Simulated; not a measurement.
# C (Fd-3m, 2 atoms in the cell): energy less the reference against strain, fitted and tested on a withheld row

System: C (Fd-3m, 2 atoms in the cell), 2 C in the cell. From the study “C (Fd-3m, 2 atoms in the cell): modes against uniaxial strain along [001]”.

Method: DFT LDA, scalar-relativistic, plane waves, PAW; PAW set soft_1. Settings shared by all rows: cutoff 420 eV. The PAW files were made for PBE; the program adapts parts of them to the functional of the run, but their partial waves stay those of PBE, an approximation that was not tested in this session. Only the zone centre was solved, so an instability at another wavevector cannot show here.

Stress is positive in compression; energies are extrapolated to zero smearing, and E0 is that at rest; the edges not held and the atoms are relaxed in each cell.

Computed values, one withheld:

| strain (%) | energy less the reference (meV/atom) |
| --- | --- |
| -4 | 30.02 |
| -3 | 16.80 |
| -2 | ? |
| -1 | 1.86 |
| 0 | 0.00 |
| 1 | 1.83 |
| 2 | 7.28 |
| 3 | 16.26 |
| 4 | 28.72 |

**Question.** What energy less the reference should the row at strain = -2 % hold? Fit a suitable law to the other rows.

**Law.** Counted from rest, the energy starts with the square of the strain, and a cubic term holds the first anharmonic part. In symbols, E = c2 x² + c3 x³, x in %, with energy less the reference in meV/atom.

**Fit.** Least squares on 7 rows gives c2 = 1.836 and c3 = -0.01012.

| strain (%) | computed | fit | computed − fit |
| --- | --- | --- | --- |
| -4 | 30.02 | 30.024 | -0.004 |
| -3 | 16.80 | 16.797 | 0.003 |
| -1 | 1.86 | 1.846 | 0.014 |
| 1 | 1.83 | 1.826 | 0.004 |
| 2 | 7.28 | 7.263 | 0.017 |
| 3 | 16.26 | 16.251 | 0.009 |
| 4 | 28.72 | 28.728 | -0.008 |

The cubic term is negative, so stretching costs less than compression of the same size.

**Prediction.** At strain = -2 % the law predicts 7.425 meV/atom. The computed value is 7.44 meV/atom, 0.015 above the prediction. The row lies between fitted rows, so this is an interpolation. The miss is 1.5 times the rms residual of the fit, 0.010.

Measured cost of this study's runs, whether or not they are used above (LDA, C, 2 atoms, cutoff 420 eV), all on 4 threads of Intel Xeon at 2.50GHz (Skylake/Cascade Lake), shared host:

| run | k-mesh | runs | wall time |
| --- | --- | --- | --- |
| cell relaxation | 10×10×10 | 1 | 6.4 s |
| cell relaxation | 12×12×12 | 10 | 5.5 to 19 s each |
| DFPT phonons | 12×12×12 | 9 | 31 to 93 s each |

[Hosts, paths, dates, database ids (printed as entryN), source tags and the programs' standing remarks are cut or masked in the printed files.]
